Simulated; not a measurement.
## Angle-resolved view of monolayer Sr2CoBr2O2

Aim: the bands that angle-resolved photoemission would see on monolayer Sr2CoBr2O2, and the vacuum level.

Main program and level: unnamed code; DFT, LDA+U, plane-wave PAW, default files, scalar-relativistic.

**1. The starting structure**

The structure is tetragonal, space group I4/mmm (No. 139). Conventional cell: a = 4.103 Å, b = 4.103 Å, c = 17.359 Å, α = 90.00°, β = 90.00°, γ = 90.00°. Sr has 4 O at 2.63 Å and 4 Br at 3.20 Å nearest. Nearest to Br lie 1 Co at 3.00 Å and 4 Sr at 3.20 Å. Co has 4 O at 2.05 Å and 2 Br at 3.00 Å nearest. Nearest to O lie 2 Co at 2.05 Å and 4 Sr at 2.63 Å. Farther neighbours and most contacts between anions are not listed.

**2. The crystal that the slab is cut from**

The crystal itself, as given and without relaxation, is the reference for what the surface changes.

input.yaml

```yaml
crystal:
  lattice:
    - [-2.0512879551, 2.0512879551, 8.6795782593]
    - [2.0512879551, -2.0512879551, 8.6795782593]
    - [2.0512879551, 2.0512879551, -8.6795782593]
  atoms:
    - { symbol: Sr, position: [0.594756, 0.594756, 0.0] }
    - { symbol: Sr, position: [0.405244, 0.405244, 0.0] }
    - { symbol: Br, position: [0.827441, 0.827441, 0.0] }
    - { symbol: Br, position: [0.172559, 0.172559, 0.0] }
    - { symbol: Co, position: [0.0, 0.0, 0.0], spin: 2.0 }
    - { symbol: O, position: [0.5, 0.0, 0.5] }
    - { symbol: O, position: [0.0, 0.5, 0.5] }
magnetization:
  spin_polarized: true
kpoints:
  mp_grid: { grid: [10, 10, 10] }
scf:
  occupations: { method: fermi_dirac, width: 0.02 }
  n_extra_bands: 12
hamiltonian:
  xc: lda
  pseudopotentials: { kind: paw }
  hubbard: [{ species: Co, l: d, u_eff: 3.3 }]
output:
  forces: true
  stress: true
  efg: { contact_densities: true }
  dos:
    projected: true
    de: 0.05
    e_range: [-30, 12]
    nscf_kmesh: { grid: [14, 14, 14] }
```

Command:

```bash
$ dft run input.yaml --threads 4 --pin off --max-ram 12288MiB --backend cpu --events-out ev --progress --plain --runs-dir out
```

Numbers of over 12 decimals in the logs are rounded to 6 here.

The log of the run:

```text
basis.fft_grid_basis auto: the FFT boxes are laid along the combinations [[1, 0, 1], [0, 1, 1], [0, 0, 1]] of the cell's own vectors, 4.103, 4.103 and 9.152 Å long. The dense box has 30×30×64 points. Along the cell's own vectors, as sized, it would have 64×64×64, 4.55 times as many. Of the 16 symmetry operations that the crystal satisfies within crystal.symmetry.tolerance (time reversal apart; of a slab, those that k [...]
Sr: projections on atomic orbitals take those of the free atom [Ar 3d10] 4s2 4p6 5s2, of charge +0.00 (hamiltonian.pseudopotentials.projection_atoms); the dataset's partial waves leave at most 2.8e-6 of an orbital's norm unspanned inside its sphere
Br: projections on atomic orbitals take those of the free atom [Ar 3d10] 4s2 4p5, of charge +0.00 (hamiltonian.pseudopotentials.projection_atoms); the dataset's partial waves leave at most 2.8e-6 of an orbital's norm unspanned inside its sphere
Co: projections on atomic orbitals take those of the free atom [Ne] 3s2 3p6 3d7 4s2, of charge +0.00 (hamiltonian.pseudopotentials.projection_atoms); the dataset's partial waves leave at most 1.4e-6 of an orbital's norm unspanned inside its sphere
O: projections on atomic orbitals take those of the free atom [He] 2s2 2p4, of charge +0.00 (hamiltonian.pseudopotentials.projection_atoms); the dataset's partial waves leave at most 1.9e-8 of an orbital's norm unspanned inside its sphere
scf.n_extra_bands = 12 over 32 filled bands (N_el = 63.0): the run solves 44 bands
Sr: output.efg is read without spin–orbit coupling, which moves field gradients at and beside such atoms by some per cent and up to a factor of two; PAW files take it under magnetization.noncollinear and magnetization.spin_orbit
Engine: dft, x86_64-unknown-linux-gnu
Pseudopotentials: kind: paw
Pseudopotential: Sr, paw, valence charge 10, recommended cutoff 420 eV (normal), Sr.paw
Pseudopotential: Br, paw, valence charge 7, recommended cutoff 420 eV (normal), Br.paw
Pseudopotential: Co, paw, valence charge 17, recommended cutoff 420 eV (normal), Co.paw
Pseudopotential: O, paw, valence charge 6, recommended cutoff 420 eV (normal), O.paw
Functional definition: SPW92
  exchange = slater_x
  correlation = pw_c
Crystal: 7 atoms, lattice volume = 146.087 Å³
Basis set: ecut = 420 eV, 2849 PW (Γ), FFT grids on a1+a3, a2+a3, a3
Bands: 44, of which v1, the nominal top of the filled ones, is band 32 counted from 1 (31 counted from 0)
Symmetry: 16 space group operations
Space group: I4/mmm (ITA 139), of the structure as read, at distance tolerance 5.3e-5 Å
Magnetic group: BNS 139.531 (UNI 1191), of the structure as read, at distance tolerance 5.3e-5 Å
k-points: 102 of 1000
Non-local potential: Sr, projectors of the file, l = 0: 3, l = 1: 2, l = 2: 2
Non-local potential: Br, projectors of the file, l = 0: 2, l = 1: 2, l = 2: 2
Non-local potential: Co, projectors of the file, l = 0: 3, l = 1: 2, l = 2: 3, l = 3: 1
Non-local potential: O, projectors of the file, l = 0: 2, l = 1: 2, l = 2: 1
PAW form: soft (Blöchl's): semilocal exchange-correlation on the pseudo side does not see the compensation charge
PAW frozen core: Sr, regenerated for the run's functional, and the local potential with it (the file was generated under x = pbe(κ = 0.804, μ = 0.219515), c = pbe(β = 0.066725))
PAW frozen core: Br, regenerated for the run's functional, and the local potential with it (the file was generated under x = pbe(κ = 0.804, μ = 0.219515), c = pbe(β = 0.066725))
PAW frozen core: Co, regenerated for the run's functional, and the local potential with it (the file was generated under x = pbe(κ = 0.804, μ = 0.219515), c = pbe(β = 0.066725))
PAW frozen core: O, regenerated for the run's functional, and the local potential with it (the file was generated under x = pbe(κ = 0.804, μ = 0.219515), c = pbe(β = 0.066725))
PAW one-centre angular grid: Sr, 110 points (default); XC on 64 Gauss nodes
PAW one-centre angular grid: Br, 110 points (default); XC on 64 Gauss nodes
PAW one-centre angular grid: Co, 590 points (default); XC on 64 Gauss nodes
PAW one-centre angular grid: O, 110 points (default); XC on 64 Gauss nodes
Initial density: superposition of atomic densities (chi_scale 0.1, normalization cell, long waves kept (reshape's long-wave potential 0.04 eV rms))
Starting moments: Σ|m| = 2 μB on 1 of 7 sites
Initial wavefunctions: pseudopotential atomic-orbital guess
Functional: x = slater, c = lda
SCF iter   1: F=—  HF=-18463.148346 eV  |F-HF|=—  |Δ(HF+E_count)|=         —  Δρ=1.63e-1 (↑6.02e-2 ↓1.63e-1)  dr2=9.00e1  dr2_m=4.19e0  M=0.518 μB ∫|m|=0.562 μB  β_m=0.30  ethr=3.10e-3  ⟨swp⟩=9.4  Hψ=50184  notcnv=0  defer=41
preconditioner: auto → Kerker (q_TF=auto, 2.371 Å⁻¹)  [metal: Δε(μ)=0.003 eV  Ē_g=13.041 eV  σ=0.020 eV  W_gap=0.04  n_scr=42 (ndim 8)  ℏωp=21.9 eV  f_vac=0.002  D(μ)=6.26/eV (n_scr^D=50)]
spin=Collinear: Kerker preconditioning applied to the charge; magnetization (m = ρ↑ − ρ↓) channel mixes plain (no charge-response kernel on spin).
SCF iter   2: F=—  HF=-18459.031106 eV  |F-HF|=—  |Δ(HF+E_count)|=    4.12e0  Δρ=9.38e-2 (↑3.21e-2 ↓9.38e-2)  dr2=1.45e1  dr2_m=1.62e0  M=2.496 μB ∫|m|=2.577 μB  β_m=1.00  ethr=3.10e-3  ⟨swp⟩=3.5  Hψ=21103  notcnv=0  defer=997
SCF iter   3: F=—  HF=-18457.028764 eV  |F-HF|=—  |Δ(HF+E_count)|=    2.00e0  Δρ=2.34e-2 (↑1.98e-2 ↓2.34e-2)  dr2=4.61e0  dr2_m=1.61e-2  M=2.499 μB ∫|m|=2.549 μB  β_m=0.30  ethr=3.10e-3  ⟨swp⟩=3.0  Hψ=19247  notcnv=0  defer=1020
SCF iter   4: F=—  HF=-18456.872976 eV  |F-HF|=—  |Δ(HF+E_count)|=   1.56e-1  Δρ=2.47e-2 (↑1.50e-2 ↓2.47e-2)  dr2=3.12e0  dr2_m=5.68e-2  M=2.306 μB ∫|m|=2.345 μB  β_m=0.30  ethr=3.10e-3  ⟨swp⟩=3.1  Hψ=19645  notcnv=0  defer=1100
SCF iter   5: F=—  HF=-18456.577362 eV  |F-HF|=—  |Δ(HF+E_count)|=   2.96e-1  Δρ=1.33e-2 (↑1.12e-2 ↓1.33e-2)  dr2=8.86e-1  dr2_m=1.08e-1  M=2.551 μB ∫|m|=2.594 μB  β_m=1.00  ethr=3.10e-3  ⟨swp⟩=3.1  Hψ=14129  notcnv=0  defer=1115
SCF iter   6: F=—  HF=-18456.660834 eV  |F-HF|=—  |Δ(HF+E_count)|=   8.35e-2  Δρ=9.13e-3 (↑6.35e-3 ↓9.13e-3)  dr2=5.69e-1  dr2_m=1.56e-2  M=2.530 μB ∫|m|=2.578 μB  β_m=1.00  ethr=1.41e-3  ⟨swp⟩=1.9  Hψ=11238  notcnv=0  defer=1094
SCF iter   7: F=—  HF=-18456.709002 eV  |F-HF|=—  |Δ(HF+E_count)|=   4.82e-2  Δρ=7.73e-3 (↑6.83e-3 ↓7.73e-3)  dr2=2.22e-1  dr2_m=1.68e-3  M=2.504 μB ∫|m|=2.550 μB  β_m=0.30  ethr=9.03e-4  ⟨swp⟩=3.3  Hψ=13624  notcnv=0  defer=1100
Mixer restart at iter 7: flushing history
spin-set hold released at iteration 7 (site moments contracting): the magnetisation degrees of freedom join the quasi-Newton model from the next iteration; the mixer history was flushed
SCF iter   8: F=—  HF=-18456.776922 eV  |F-HF|=—  |Δ(HF+E_count)|=   6.79e-2  Δρ=4.72e-3 (↑4.72e-3 ↓3.61e-3)  dr2=8.84e-2  dr2_m=8.57e-3  M=2.579 μB ∫|m|=2.619 μB  β_m=0.57  ethr=3.53e-4  ⟨swp⟩=2.1  Hψ=13007  notcnv=0  defer=1113
SCF iter   9: F=—  HF=-18456.871894 eV  |F-HF|=—  |Δ(HF+E_count)|=   9.50e-2  Δρ=5.64e-3 (↑5.64e-3 ↓3.52e-3)  dr2=5.66e-2  dr2_m=2.26e-2  M=2.663 μB ∫|m|=2.695 μB  β_m=0.78  ethr=1.40e-4  ⟨swp⟩=2.0  Hψ=14075  notcnv=0  defer=1114
[...]
SCF iter  13: F=—  HF=-18456.943810 eV  |F-HF|=—  |Δ(HF+E_count)|=   6.44e-4  Δρ=1.28e-3 (↑2.81e-4 ↓1.28e-3)  dr2=2.45e-3  dr2_m=5.19e-4  M=2.973 μB ∫|m|=3.006 μB  β_m=0.94  ethr=7.02e-6  ⟨swp⟩=2.8  Hψ=16284  notcnv=0  defer=1211
SCF iter  14: F=—  HF=-18456.943712 eV  |F-HF|=—  |Δ(HF+E_count)|=   9.80e-5  Δρ=3.68e-4 (↑2.38e-4 ↓3.68e-4)  dr2=7.79e-4  dr2_m=9.16e-6  M=2.965 μB ∫|m|=2.997 μB  β_m=0.96  ethr=3.89e-6  ⟨swp⟩=2.0  Hψ=11308  notcnv=0  defer=1211
SCF iter  15: F=—  HF=-18456.943515 eV  |F-HF|=—  |Δ(HF+E_count)|=   1.97e-4  Δρ=1.37e-4 (↑1.03e-4 ↓1.37e-4)  dr2=7.64e-5  dr2_m=1.47e-5  M=2.971 μB ∫|m|=3.004 μB  β_m=0.98  ethr=1.24e-6  ⟨swp⟩=2.2  Hψ=11263  notcnv=0  defer=1211
SCF iter  16: F=—  HF=-18456.943513 eV  |F-HF|=—  |Δ(HF+E_count)|=   1.88e-6  Δρ=8.25e-5 (↑3.72e-5 ↓8.25e-5)  dr2=1.18e-5  dr2_m=3.09e-6  M=2.968 μB ∫|m|=3.000 μB  β_m=0.99  ethr=1.21e-7  ⟨swp⟩=2.0  Hψ=10548  notcnv=0  defer=1211
SCF iter  17: F=—  HF=-18456.943513 eV  |F-HF|=—  |Δ(HF+E_count)|=   1.82e-7  Δρ=3.43e-5 (↑9.73e-6 ↓3.43e-5)  dr2=1.63e-6  dr2_m=4.81e-7  M=2.967 μB ∫|m|=3.000 μB  β_m=1.00  ethr=1.87e-8  ⟨swp⟩=2.0  Hψ=10811  notcnv=0  defer=1211
SCF iter  18: F=-18456.943513 eV  HF=-18456.943513 eV  |F-HF|=7.20e-9  |Δ(HF+E_count)|=   1.53e-7  Δρ=7.59e-6 (↑4.54e-6 ↓7.59e-6)  dr2=5.57e-8  dr2_m=4.02e-8  M=2.967 μB ∫|m|=2.999 μB  ethr=1.59e-10  ⟨swp⟩=14.1  Hψ=59630  notcnv=0
SCF 1 converged in 18 iterations: F = -18456.943513 eV  dr2 = 5.57e-8
  greatest PAW one-centre occupation: 1.004 electrons in one spin orbital (limit 2), on the Co atom at site 4 (counted from 0), in its partial waves of l = 1
Symmetry: 4 space group operations
k-points: 282 of 1000
Initial density: read from a saved state, or passed on in memory by an earlier SCF of this step, an earlier step, the calling program or the single point that the run made first
Starting moments: Σ|m| = 2 μB on 1 of 7 sites; this step starts from the density that it was given
iter 1 solved again at ethr=1.59e-10 eV; its pass at ethr=1.59e-6 eV (dr2=1.12e-7 eV) is discarded
SCF iter   1: F=—  HF=-18456.943513 eV  |F-HF|=—  |Δ(HF+E_count)|=         —  Δρ=7.59e-6 (↑4.54e-6 ↓7.59e-6)  dr2=5.57e-8  dr2_m=4.01e-8  M=2.967 μB ∫|m|=2.999 μB  ethr=1.59e-10  ⟨swp⟩=1.1  Hψ=324717  notcnv=0
preconditioner: auto → Resta (q_TF=auto, 2.371 Å⁻¹)  ε∞=3.7  [insulator: Δε(μ)=0.064 eV  Ē_g=13.248 eV  σ=0.020 eV  W_gap=0.67  n_scr=42 (ndim 8)  ℏωp=21.9 eV  f_vac=0.025  D(μ)=0.57/eV (n_scr^D=2)  ε∞_Penn≈3.7]
spin=Collinear: Resta preconditioning applied to the charge; magnetization (m = ρ↑ − ρ↓) channel mixes plain (no charge-response kernel on spin).
SCF iter   2: F=—  HF=-18456.943513 eV  |F-HF|=—  |Δ(HF+E_count)|=   2.34e-7  Δρ=9.24e-6 (↑4.96e-6 ↓9.24e-6)  dr2=1.94e-7  dr2_m=3.21e-8  M=2.967 μB ∫|m|=2.999 μB  ethr=1.59e-6  ⟨swp⟩=1.0  Hψ=69936  notcnv=0
SCF iter   3: F=-18456.943513 eV  HF=-18456.943513 eV  |F-HF|=2.03e-9  |Δ(HF+E_count)|=   2.58e-7  Δρ=8.14e-7 (↑5.31e-7 ↓8.14e-7)  dr2=2.53e-9  dr2_m=1.15e-10  M=2.967 μB ∫|m|=2.999 μB  ethr=1.59e-10  ⟨swp⟩=1.0  Hψ=51925  notcnv=0
an SCF along what the orbitals of the run's state read of its open shells (or to have them read: on a GPU, or by another smearing), with 12 of the crystal's symmetry operations given up (282 k-points in place of 102), reached no lower state that the run goes on to. This is no proof of a minimum
NSCF: frozen V_eff on 244 k-points
SCF converged after 18 iterations
Magnetization: 2.9667 μB (32.9834 up, 30.0166 down)
Absolute magnetization: 2.9978 μB (∫|ρ↑−ρ↓|, with the PAW one-centre terms)
Spin contamination: 0.0087 ħ² per cell (⟨S²⟩ above its minimum at these occupations)
Per-site moments (μB) at R_I (Å): [(-0.000834828, 1.084603), (-0.000834828, 1.084603), (0.029166, 1.235635), (0.029166, 1.235635), (2.451206, 0.846156), (0.110583, 0.846156), (0.110583, 0.846156)]
Free energy (F): -18456.943513 eV
Harris-Foulkes:  -18456.943513 eV  (|F-HF|=7.20e-9)
Internal energy: -18456.942754 eV  (E = F + TS)
E sigma→0 (E₀):  -18456.943133 eV
Entropy (-TS):   -0.000759 eV (-0.108 meV/atom)
Fermi energy:    7.980295 eV
--- Per-component energies (eV) ---
  E_band       = -641.621168
  E_kinetic    = 1548.714278
  E_local      = -9519.797211  (includes V_loc(G=0)·N_el)
  E_nonlocal   = 1123.481011
  E_hartree    = 3906.093248
  E_xc         = -1165.826916
  E_vxc        = -921.263303  (∫ρ·V_xc dr)
  E_hubbard    = 0.673412  (on-site DFT+U / exact-exchange correction)
  E_vhub       = -10.789238  (the Hubbard potential's part of the band-sum identity)
  E_paw        = -11263.430781  (= ΣΔE_a)
  E_vpaw       = -674.163126  (= ΣTr[D̂ρ^β])
  E_aug_tail   = 0.005006  (compensation charges beyond the density's cutoff)
  E_ewald      = -3088.468189
  E_core_change = 1.613387  (= ΣΔE_core)
  E_smearing   = -0.000759  (= −TS)
  E_closure    = -0.000000  (closes the sum)
  Σ components = -18456.943513   (vs F -18456.943513, Δ=0.00e0)
--- Forces (eV/Å), atoms counted from 1 ---
  atom   1  Sr     0.00000000    -0.00000000    -0.38352363
  atom   2  Sr    -0.00000000    -0.00000000     0.38352363
  atom   3  Br    -0.00000000     0.00000000     0.30939584
  atom   4  Br    -0.00000000     0.00000000    -0.30939584
  atom   5  Co    -0.00000000     0.00000000     0.00000000
  atom   6  O      0.00000000     0.00000000     0.00000000
  atom   7  O      0.00000000     0.00000000     0.00000000
  max |Σ_I F_I| component: 6.78e-19 eV/Å
--- Stress (GPa, compression-positive) ---
       -6.380419       0.000000      -0.000000
        0.000000      -6.380419       0.000000
        0.000000       0.000000      -5.291741
  P = ⅓ Tr σ = -6.0175 GPa (-60.175 kbar)
--- PAW observables at the nuclei: V_zz in 10²¹ V/m², potentials from the cell's mean, atoms counted from 1 ---
  atom   1  Sr V_zz =    +2.498545   η = 0.0000   by run symmetry: allowed
            electrostatic potential = -5509.237827 V   contact ρ = 399264.317318 e/Å³   contact ρ_s (e/Å³): all electrons +0.038360, valence +0.037935
  atom   2  Sr V_zz =    +2.498545   η = 0.0000   by run symmetry: allowed
            electrostatic potential = -5509.237827 V   contact ρ = 399264.317318 e/Å³   contact ρ_s (e/Å³): all electrons +0.038360, valence +0.037935
  atom   3  Br V_zz =    +3.277533   η = 0.0000   by run symmetry: allowed
            electrostatic potential = -4909.118067 V   contact ρ = 291862.772849 e/Å³   contact ρ_s (e/Å³): all electrons +0.295328, valence +0.270999
  atom   4  Br V_zz =    +3.277533   η = 0.0000   by run symmetry: allowed
            electrostatic potential = -4909.118067 V   contact ρ = 291862.772849 e/Å³   contact ρ_s (e/Å³): all electrons +0.295328, valence +0.270999
  atom   5  Co V_zz =    -9.511684   η = 0.0000   by run symmetry: allowed
            electrostatic potential = -3382.397420 V   contact ρ = 114039.503538 e/Å³   contact ρ_s (e/Å³): all electrons -0.205327, valence +6.450231
  atom   6  O  V_zz =    +5.405708   η = 0.2116   by run symmetry: allowed
            electrostatic potential = -623.370402 V   contact ρ = 2124.795633 e/Å³   contact ρ_s (e/Å³): all electrons +0.917012, valence +1.088494
  atom   7  O  V_zz =    +5.405708   η = 0.2116   by run symmetry: allowed
            electrostatic potential = -623.370402 V   contact ρ = 2124.795633 e/Å³   contact ρ_s (e/Å³): all electrons +0.917012, valence +1.088494
--- Band table (eV; the first three rows and the last of 204) ---
  k-point 0 ↑: bands = [... 28 lower, 4.6800, 4.6800, 5.4573, 5.4611, 5.4611, 9.4805, 10.4365, 11.1437, ... 8 higher]
  k-point 1 ↑: bands = [... 28 lower, 4.6178, 4.7984, 5.1991, 5.4369, 5.6390, 10.0179, 10.7822, 11.2736, ... 8 higher]
  k-point 2 ↑: bands = [... 28 lower, 4.7086, 5.0786, 5.1785, 5.4259, 6.2029, 11.0489, 11.3775, 11.6830, ... 8 higher]
  k-point 101 ↓: bands = [... 28 lower, 5.6238, 5.6238, 7.9035, 8.5793, 8.9964, 10.2040, 10.4731, 10.7464, ... 8 higher]
Occupation matrices written to <dir>
```

Run time: 4.2 min. Hardware: 4 threads of Intel Xeon Platinum 8488C (Sapphire Rapids), shared host; peak memory 7 GiB.

Numbers from this step:

| Property | Result |
| --- | --- |
| free energy | -18456.9435 eV |
| energy at zero smearing | -18456.9431 eV |
| smearing term TS | 7.59e-4 eV |
| Fermi energy | 7.980 eV |
| magnetization | 2.967 μB |
| absolute magnetization | 2.998 μB |
| site moments | -8.35e-4, -8.35e-4, 0.02917, 0.02917, 2.451, 0.1106, 0.1106 μB |
| symmetry operations | 16 |
| pressure | -6.018 GPa |
| zero of energy | Fermi level |
| share of occupied states in no projected shell | 0.0136 of the occupied states in the window |
| DOS at the Fermi level | 0.4771 states/eV/cell |

Simulated valence spectra by photon energy, shown to 13 eV, since a deeper line would dwarf them at some energies; the 100 % can be that line's tail at the edge; this run's widths, added to any smearing of the DOS itself: Gaussian 0.35 eV, Lorentzian 0.1 eV plus 0.08 an eV of depth. The intensity by binding energy, zero at the Fermi level; values in % of the maximum within 13 eV:

```
binding energy (eV)  21.2 eV  60 eV  400 eV  1486.7 eV  5950 eV
               -1.0    0.934   1.39    1.50       1.13     1.12
               -0.5     1.25   1.93    2.00       1.38     1.31
                0.0     2.71   5.54    5.20       2.42     1.70
                0.5     4.39   8.15    6.73       3.11     2.16
                1.0     7.96   17.1    15.0       5.85     3.26
                1.5     18.6   45.2    41.1       14.2     6.27
                2.0     30.7   58.5    47.6       19.5     11.3
                2.5     63.4   98.6    72.9       36.0     25.3
                3.0     69.4   82.9    70.8       49.8     43.7
                3.5     92.9   75.5    91.1       88.0     86.9
                4.0     91.9   75.2    96.7       91.6     90.3
                4.5     74.8   83.8    94.6       71.3     65.0
                5.0     54.9   75.4    84.3       54.5     46.7
                5.5     36.7   69.3    76.0       38.7     28.9
                6.0     21.0   50.4    53.4       22.5     14.2
                6.5     14.5   40.4    41.8       15.6     8.57
                7.0     9.69   27.2    27.7       10.5     5.99
                7.5     5.22   14.0    14.6       6.31     4.36
                8.0     2.51   5.92    6.70       3.88     3.54
                8.5     1.59   3.49    4.33       3.18     3.37
                9.0     1.14   2.46    3.39       2.98     3.45
                9.5    0.881   1.92    2.95       3.00     3.69
               10.0    0.705   1.60    2.77       3.16     4.07
               10.5    0.580   1.42    2.76       3.46     4.61
               11.0    0.487   1.32    2.89       3.91     5.35
               11.5        -   1.28    3.16       4.55     6.36
               12.0        -   1.31    3.60       5.44     7.77
               12.5        -   1.41    4.28       6.73     9.79
```

The spectra weight each projected shell by its atomic cross section (Dirac–Hartree–Slater) and angular factor, for unpolarised light with the analyser at 45° from the beam. Broadening, on top of any smearing of the DOS itself: a Gaussian of 0.35 eV and a Lorentzian of 0.1 eV plus 0.08 times the binding energy (full widths), Fermi edge at 77 K. Curves are cut 10 eV under the photon energy, above any shell that the free atom's threshold puts out of reach, or at the lower edge of the window: 11.2 eV at 21.2 eV, 20.4 eV at 60 eV, 20.4 eV at 400 eV, 20.4 eV at 1486.7 eV and 20.4 eV at 5950 eV. Dipole terms alone, which is rough above 3 keV; no background, satellites or final-state effects.

Share of each shell in the spectrum's area (%), by photon energy:

```
 shell  21.2 eV  60 eV  400 eV  1486.7 eV  5950 eV
 Sr 4p      0.0    7.1    25.2       46.7     50.2
 Br 4s      0.0    1.3     5.1       10.3     20.3
 Br 4p     46.5    3.2    13.3       22.9     21.8
 Co 3d      8.7   43.5    37.9        9.8      1.4
  O 2s      0.0    5.6     9.8        7.4      4.6
  O 2p     43.0   39.1     7.8        1.8      0.3
Sr 4d*      1.8    0.0     0.5        0.3      0.1
```

Cross sections used, in Mb an electron:

```csv
shell,21.2 eV,60 eV,400 eV,1486.7 eV,5950 eV
Sr 4p,-,0.13,0.017,0.0018,5.6e-5
Br 4s,-,0.093,0.011,0.0013,7.8e-5
Br 4p,3.2,0.057,0.0092,8.7e-4,2.4e-5
Co 3d,0.70,1.2,0.038,5.2e-4,2.2e-6
O 2s,-,0.41,0.023,9.4e-4,1.8e-5
O 2p,2.7,0.89,0.0053,6.3e-5,3.1e-7
Sr 4d*,2.5,0.017,0.0073,2.4e-4,1.8e-6
```

At this lattice the functional leaves a pressure of -6.0 GPa, which narrows the bands against the functional's own equilibrium. At the Fermi level the DOS is 0.48 states/eV a cell, and on the broadened curves Co 3d holds 70 % of the total there.

(Continued in part 2 of 4.)

[Logs are printed without paths, hosts, clocks, repeated set-up lines and the standing remarks that a program may print on its own settings, such as how far it seeks lower states.]

[Hosts, paths, dates, database ids (printed as entryN), source tags and the programs' standing remarks are cut or masked in the printed files.]

[Maps of the electrostatic potential energy from the program leave out the sawtooth potential of an applied field or a dipole correction, so their vacuum need not be flat; work functions include it.]
